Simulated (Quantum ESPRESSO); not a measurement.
# Grüneisen parameters and expansion of CaO (Fm-3m), part 3 of 9

Aim: how the vibrations of CaO shift with volume, and the expansion that follows.

Measurements to reproduce:
- heat capacity C_P per formula unit 42.2 J/mol/K and bulk modulus 113 GPa near room temperature (given in “High-Throughput Prediction of Finite-Temperature Properties using the Quasi-Harmonic Approximation”, 2016, arXiv:1603.06924)

Quantum ESPRESSO 7.5; DFT PBE, scalar-relativistic, plane waves, GBRV ultrasoft pseudopotentials.

So far. Step 2 (Probe on a coarse mesh): The start is under 1.2 GPa at this level and looks like an insulator or semiconductor on this mesh. Step 3 (Relaxation): After the last step pw.x solved the final cell once more on a basis chosen for it, which moves the energy without moving the atoms.

## Step 4: Ground state at this cell

A tight ground state at this cell gives the energy of this member; its pressure is the stress at this cutoff, which can carry an offset from the finite basis.

The input, scf.in:

```
&control
   calculation = 'scf'
   prefix = 'x'
   outdir = './tmp'
   pseudo_dir = './pseudo'
   tprnfor = .true.
   tstress = .true.
/
&system
   ibrav = 0
   nat = 2
   ntyp = 2
   ecutwfc = 45.0
   ecutrho = 270.0
   occupations = 'fixed'
   nbnd = 10
/
&electrons
   conv_thr = 1.0d-12
   mixing_beta = 0.7
   electron_maxstep = 100
/
ATOMIC_SPECIES
 Ca     40.0780  Ca.upf
 O      15.9990  O.upf
CELL_PARAMETERS angstrom
     0.000000000    2.415468934    2.415468934
     2.415468934    0.000000000    2.415468934
     2.415468934    2.415468934    0.000000000
ATOMIC_POSITIONS crystal
 Ca     0.000000000   0.000000000   0.000000000
 O      0.500000000   0.500000000   0.500000000
K_POINTS automatic
 8 8 8 0 0 0
```

Started as:

```console
$ OMP_NUM_THREADS=1 mpirun -n 8 pw.x -nk 8 -in scf.in > scf.out
```

What it wrote:

```text
[banner, memory and clock lines left out]
Program PWSCF v.7.5

     Message from routine setup:
     using ibrav=0 with symmetry is DISCOURAGED, use correct ibrav instead

     G-vector sticks info

     bravais-lattice index     =            0
     lattice parameter (alat)  =       6.4553  a.u.
     unit-cell volume          =     190.2090 (a.u.)^3
     number of atoms/cell      =            2
     number of atomic types    =            2
     number of electrons       =        16.00
     number of Kohn-Sham states=           10
     kinetic-energy cutoff     =      45.0000  Ry
     charge density cutoff     =     270.0000  Ry
     scf convergence threshold =      1.0E-12
     mixing beta               =       0.7000
     number of iterations used =            8  plain     mixing
     Exchange-correlation= SLA  PW   PBE  PBE
                           (   1   4   3   4   0   0   0)

     celldm(1)=   6.455284  celldm(2)=   0.000000  celldm(3)=   0.000000
     celldm(4)=   0.000000  celldm(5)=   0.000000  celldm(6)=   0.000000

     crystal axes: (cart. coord. in units of alat)
               a(1) = (   0.000000   0.707107   0.707107 )
               a(2) = (   0.707107   0.000000   0.707107 )
               a(3) = (   0.707107   0.707107   0.000000 )

     reciprocal axes: (cart. coord. in units 2 pi/alat)
               b(1) = ( -0.707107  0.707107  0.707107 )
               b(2) = (  0.707107 -0.707107  0.707107 )
               b(3) = (  0.707107  0.707107 -0.707107 )

     PseudoPot. # 1 for Ca read from file:
     ./pseudo/Ca.upf
     Pseudo is Ultrasoft + core correction, Zval = 10.0
     Using radial grid of  845 points,  6 beta functions with:
                l(1) =   0
                l(2) =   0
                l(3) =   1
                l(4) =   1
                l(5) =   2
                l(6) =   2
     Q(r) pseudized with  8 coefficients,  rinner =    1.500   1.500   1.500
                                                       1.500   1.500

     PseudoPot. # 2 for O  read from file:
     ./pseudo/O.upf
     Pseudo is Ultrasoft + core correction, Zval =  6.0
     Using radial grid of  737 points,  5 beta functions with:
                l(1) =   0
                l(2) =   0
                l(3) =   1
                l(4) =   1
                l(5) =   2
     Q(r) pseudized with  8 coefficients,  rinner =    0.900   0.900   0.900
                                                       0.900   0.900

     atomic species   valence    mass     pseudopotential
     Ca               10.00    40.07800     Ca( 1.00)
     O                 6.00    15.99900     O ( 1.00)

     48 Sym. Ops., with inversion, found

   Cartesian axes

     site n.     atom                  positions (alat units)
         1        Ca     tau(   1) = (   0.0000000   0.0000000   0.0000000  )
         2        O      tau(   2) = (   0.7071068   0.7071068   0.7071068  )

     number of k points=    29
                       cart. coord. in units 2pi/alat
        k(    1) = (   0.0000000   0.0000000   0.0000000), wk =   0.0039062
        k(    2) = (   0.0883883   0.0883883  -0.0883883), wk =   0.0312500
        k(    3) = (   0.1767767   0.1767767  -0.1767767), wk =   0.0312500
        k(    4) = (   0.2651650   0.2651650  -0.2651650), wk =   0.0312500
        k(    5) = (  -0.3535534  -0.3535534   0.3535534), wk =   0.0156250
        k(    6) = (   0.1767767   0.0000000   0.0000000), wk =   0.0234375
        k(    7) = (   0.2651650   0.0883883  -0.0883883), wk =   0.0937500
        k(    8) = (   0.3535534   0.1767767  -0.1767767), wk =   0.0937500
        k(    9) = (  -0.2651650  -0.4419417   0.4419417), wk =   0.0937500
        k(   10) = (  -0.1767767  -0.3535534   0.3535534), wk =   0.0937500
        k(   11) = (  -0.0883883  -0.2651650   0.2651650), wk =   0.0937500
        k(   12) = (   0.0000000  -0.1767767   0.1767767), wk =   0.0468750
        k(   13) = (   0.3535534   0.0000000   0.0000000), wk =   0.0234375
        k(   14) = (   0.4419417   0.0883883  -0.0883883), wk =   0.0937500
        k(   15) = (  -0.1767767  -0.5303301   0.5303301), wk =   0.0937500
        k(   16) = (  -0.0883883  -0.4419417   0.4419417), wk =   0.0937500
[...]
k(   22) = (   0.3535534   0.1767767   0.0000000), wk =   0.0937500
        k(   23) = (  -0.2651650  -0.4419417   0.6187184), wk =   0.1875000
        k(   24) = (  -0.1767767  -0.3535534   0.5303301), wk =   0.0937500
        k(   25) = (  -0.1767767  -0.5303301   0.7071068), wk =   0.0937500
        k(   26) = (  -0.0883883  -0.4419417   0.6187184), wk =   0.1875000
        k(   27) = (   0.0000000  -0.3535534   0.5303301), wk =   0.0937500
        k(   28) = (  -0.7071068   0.1767767  -0.0000000), wk =   0.0468750
        k(   29) = (  -0.7071068   0.3535534   0.0000000), wk =   0.0234375

     Dense  grid:    14211 G-vectors     FFT dimensions: (  36,  36,  36)

     Smooth grid:     7799 G-vectors     FFT dimensions: (  27,  27,  27)

     Check: negative core charge=   -0.000003

     Initial potential from superposition of free atoms

     starting charge      15.9945, renormalised to      16.0000
     Starting wfcs are   14 randomized atomic wfcs

     per-process dynamical memory:    17.9 Mb

     Self-consistent Calculation

     iteration #  1     ecut=    45.00 Ry     beta= 0.70
     Davidson diagonalization with overlap
     ethr =  1.00E-02,  avg # of iterations =  2.0

     total energy              =    -107.25963648 Ry
     estimated scf accuracy    <       0.49989813 Ry

     iteration #  2     ecut=    45.00 Ry     beta= 0.70
     Davidson diagonalization with overlap
     ethr =  3.12E-03,  avg # of iterations =  3.9

     total energy              =    -107.22375838 Ry
     estimated scf accuracy    <       1.50436408 Ry

     iteration #  3     ecut=    45.00 Ry     beta= 0.70
     Davidson diagonalization with overlap
     ethr =  3.12E-03,  avg # of iterations =  3.0

     total energy              =    -107.51255644 Ry
     estimated scf accuracy    <       0.00954618 Ry

     iteration #  4     ecut=    45.00 Ry     beta= 0.70
     Davidson diagonalization with overlap
     ethr =  5.97E-05,  avg # of iterations =  2.8

     total energy              =    -107.51316384 Ry
     estimated scf accuracy    <       0.00326336 Ry

     iteration #  5     ecut=    45.00 Ry     beta= 0.70
     Davidson diagonalization with overlap
     ethr =  2.04E-05,  avg # of iterations =  2.1

     total energy              =    -107.51380099 Ry
     estimated scf accuracy    <       0.00002361 Ry

     iteration #  6     ecut=    45.00 Ry     beta= 0.70
     Davidson diagonalization with overlap
     ethr =  1.48E-07,  avg # of iterations =  4.1

     total energy              =    -107.51381316 Ry
     estimated scf accuracy    <       0.00000462 Ry

     iteration #  7     ecut=    45.00 Ry     beta= 0.70
     Davidson diagonalization with overlap
     ethr =  2.89E-08,  avg # of iterations =  2.0

     total energy              =    -107.51381395 Ry
     estimated scf accuracy    <       0.00000030 Ry

     iteration #  8     ecut=    45.00 Ry     beta= 0.70
     Davidson diagonalization with overlap
     ethr =  1.85E-09,  avg # of iterations =  3.5

     total energy              =    -107.51381392 Ry
     estimated scf accuracy    <       0.00000056 Ry

     iteration #  9     ecut=    45.00 Ry     beta= 0.70
     Davidson diagonalization with overlap
     ethr =  1.85E-09,  avg # of iterations =  2.4

     total energy              =    -107.51381401 Ry
     estimated scf accuracy    <          2.8E-09 Ry

     iteration # 10     ecut=    45.00 Ry     beta= 0.70
     Davidson diagonalization with overlap
     ethr =  1.74E-11,  avg # of iterations =  4.3

     total energy              =    -107.51381402 Ry
     estimated scf accuracy    <          1.4E-09 Ry

     iteration # 11     ecut=    45.00 Ry     beta= 0.70
     Davidson diagonalization with overlap
     ethr =  8.93E-12,  avg # of iterations =  3.1

     total energy              =    -107.51381402 Ry
     estimated scf accuracy    <          1.3E-09 Ry

     iteration # 12     ecut=    45.00 Ry     beta= 0.70
     Davidson diagonalization with overlap
     ethr =  8.24E-12,  avg # of iterations =  2.0

     total energy              =    -107.51381402 Ry
     estimated scf accuracy    <          9.8E-11 Ry

     iteration # 13     ecut=    45.00 Ry     beta= 0.70
     Davidson diagonalization with overlap
     ethr =  6.15E-13,  avg # of iterations =  3.1

     End of self-consistent calculation

          k = 0.0000 0.0000 0.0000 (   941 PWs)   bands (ev):

   -30.0941 -10.8673 -10.8673 -10.8673  -7.8350   7.6129   7.6129   7.6129
    12.2389  13.8184

          k = 0.0884 0.0884-0.0884 (   953 PWs)   bands (ev):

   -30.0802 -11.0594 -10.8748 -10.8748  -7.6319   7.0869   7.4102   7.4102
    12.9169  13.7773

          k = 0.1768 0.1768-0.1768 (   959 PWs)   bands (ev):

   -30.0466 -11.4515 -10.8929 -10.8929  -7.2117   6.1050   6.9750   6.9750
    13.8341  14.3657

          k = 0.2652 0.2652-0.2652 (   966 PWs)   bands (ev):

   -30.0127 -11.7811 -10.9108 -10.9108  -6.8509   5.3167   6.5958   6.5958
    14.2771  15.5318

          k =-0.3536-0.3536 0.3536 (   978 PWs)   bands (ev):

   -29.9986 -11.9053 -10.9182 -10.9182  -6.7126   5.0225   6.4512   6.4512
    14.6049  15.8938

          k = 0.1768 0.0000 0.0000 (   949 PWs)   bands (ev):

   -30.0757 -11.0631 -10.8988 -10.8988  -7.5962   6.7997   7.4957   7.4957
    12.9849  13.3036

          k = 0.2652 0.0884-0.0884 (   960 PWs)   bands (ev):

   -30.0488 -11.3353 -10.9286 -10.9152  -7.3218   6.1724   7.1448   7.2459
    13.1113  13.9562

          k = 0.3536 0.1768-0.1768 (   964 PWs)   bands (ev):

   -30.0151 -11.6448 -10.9467 -10.9431  -7.0130   5.6066   6.6639   6.8552
    13.4878  15.0656

          k =-0.2652-0.4419 0.4419 (   974 PWs)   bands (ev):

   -29.9944 -11.8174 -10.9785 -10.9427  -6.8298   5.2683   6.4596   6.5603
    14.2582  15.1166

          k =-0.1768-0.3536 0.3536 (   962 PWs)   bands (ev):

   -29.9991 -11.7852 -10.9979 -10.9189  -6.8488   5.3098   6.4968   6.5961
    14.3444  15.0783

          k =-0.0884-0.2652 0.2652 (   960 PWs)   bands (ev):

   -30.0263 -11.5661 -10.9841 -10.8892  -7.0669   5.7530   6.6903   6.9712
    13.7758  14.7455

          k = 0.0000-0.1768 0.1768 (   953 PWs)   bands (ev):

   -30.0599 -11.2652 -10.9336 -10.8708  -7.3916   6.4568   7.0599   7.3447
    13.6021  13.6674

          k = 0.3536 0.0000 0.0000 (   982 PWs)   bands (ev):

   -30.0316 -11.3450 -10.9750 -10.9750  -7.3378   5.9636   7.3168   7.3168
    12.3233  14.1343

          k = 0.4419 0.0884-0.0884 (   978 PWs)   bands (ev):

   -30.0049 -11.4850 -11.0231 -11.0049  -7.2592   5.8606   7.0007   7.1318
    12.2656  14.9717

          k =-0.1768-0.5303 0.5303 (   971 PWs)   bands (ev):

   -29.9844 -11.5992 -11.1091 -11.0012  -7.1268   5.8449   6.5497   6.8312
[...]
k =-0.0884-0.4419 0.4419 (   972 PWs)   bands (ev):

   -29.9822 -11.6347 -11.1713 -10.9661  -7.0108   5.6809   6.5269   6.5982
[...]
k = 0.0000-0.3536 0.3536 (   975 PWs)   bands (ev):

[...]
k = 0.5303-0.0000 0.0000 (   974 PWs)   bands (ev):

[...]
k =-0.0884-0.6187 0.6187 (   972 PWs)   bands (ev):

[...]
k = 0.0000-0.5303 0.5303 (   967 PWs)   bands (ev):

[...]
k =-0.7071 0.0000 0.0000 (   982 PWs)   bands (ev):

[...]
k = 0.3536 0.1768 0.0000 (   971 PWs)   bands (ev):

   -30.0221 -11.4885 -11.0172 -10.9268  -7.1666   5.8286   6.8579   7.1049
    12.9789  14.6280

          k =-0.2652-0.4419 0.6187 (   971 PWs)   bands (ev):

   -29.9951 -11.6336 -11.0783 -10.9617  -7.0273   5.6467   6.5735   6.7858
    13.4668  15.0311

          k =-0.1768-0.3536 0.5303 (   972 PWs)   bands (ev):

   -29.9839 -11.6925 -11.0925 -10.9853  -6.9737   5.5950   6.5061   6.5864
    14.3142  14.3924

          k =-0.1768-0.5303 0.7071 (   977 PWs)   bands (ev):

   -29.9848 -11.4912 -11.1006 -11.0541  -7.2797   6.0004   6.8207   6.9811
    12.3313  15.3595

          k =-0.0884-0.4419 0.6187 (   974 PWs)   bands (ev):

   -29.9736 -11.4645 -11.2152 -11.0780  -7.2118   6.1423   6.5153   6.7505
    13.1093  14.9260

          k = 0.0000-0.3536 0.5303 (   976 PWs)   bands (ev):

   -29.9779 -11.5261 -11.2193 -11.0250  -7.1060   5.9016   6.5954   6.6012
    14.0257  14.2288

          k =-0.7071 0.1768-0.0000 (   972 PWs)   bands (ev):

   -29.9696 -11.3845 -11.1749 -11.1351  -7.4179   6.3550   6.7767   6.9547
    12.0917  15.7984

          k =-0.7071 0.3536 0.0000 (   952 PWs)   bands (ev):

   -29.9692 -11.2607 -11.2607 -11.2605  -7.2422   6.3587   6.5577   6.5577
    13.8934  13.8934

     highest occupied, lowest unoccupied level (ev):     7.6129   11.2776

!    total energy              =    -107.51381402 Ry
     estimated scf accuracy    <          2.7E-13 Ry

     The total energy is the sum of the following terms:
     one-electron contribution =     -26.60796275 Ry
     hartree contribution      =      21.10777076 Ry
     xc contribution           =     -19.38717488 Ry
     ewald contribution        =     -82.62644714 Ry

     convergence has been achieved in  13 iterations

     Forces acting on atoms (cartesian axes, Ry/au):

     atom    1 type  1   force =     0.00000000   -0.00000000   -0.00000000
     atom    2 type  2   force =    -0.00000000    0.00000000    0.00000000

     Total force =     0.000000     Total SCF correction =     0.000000

     Computing stress (Cartesian axis) and pressure

          total   stress  (Ry/bohr**3)                   (kbar)     P=       -0.04
  -0.00000026   0.00000000   0.00000000           -0.04        0.00        0.00
   0.00000000  -0.00000026   0.00000000            0.00       -0.04        0.00
   0.00000000   0.00000000  -0.00000026            0.00        0.00       -0.04

     XML data file, charge density, pseudopotentials, collected wavefunctions
```

It took 2.5 s on 8 MPI ranks of Arm Neoverse V1, shared host; 19 s of CPU time.

On a basis chosen for the relaxed cell the pressure is -0.004 GPa, small enough for phonons.

(Continued in part 4 of 9.)

[Logs are printed without paths, hosts, clocks, repeated set-up lines and the standing remarks that a program may print on its own settings, such as how far it seeks lower states.]

[Hosts, paths, dates, database ids (printed as entryN), source tags and the programs' standing remarks are cut or masked in the printed files.]

[A step with changed settings may run another functional than the one named; its input shows which.]

[Of the runs on displaced cells, only some may be shown.]
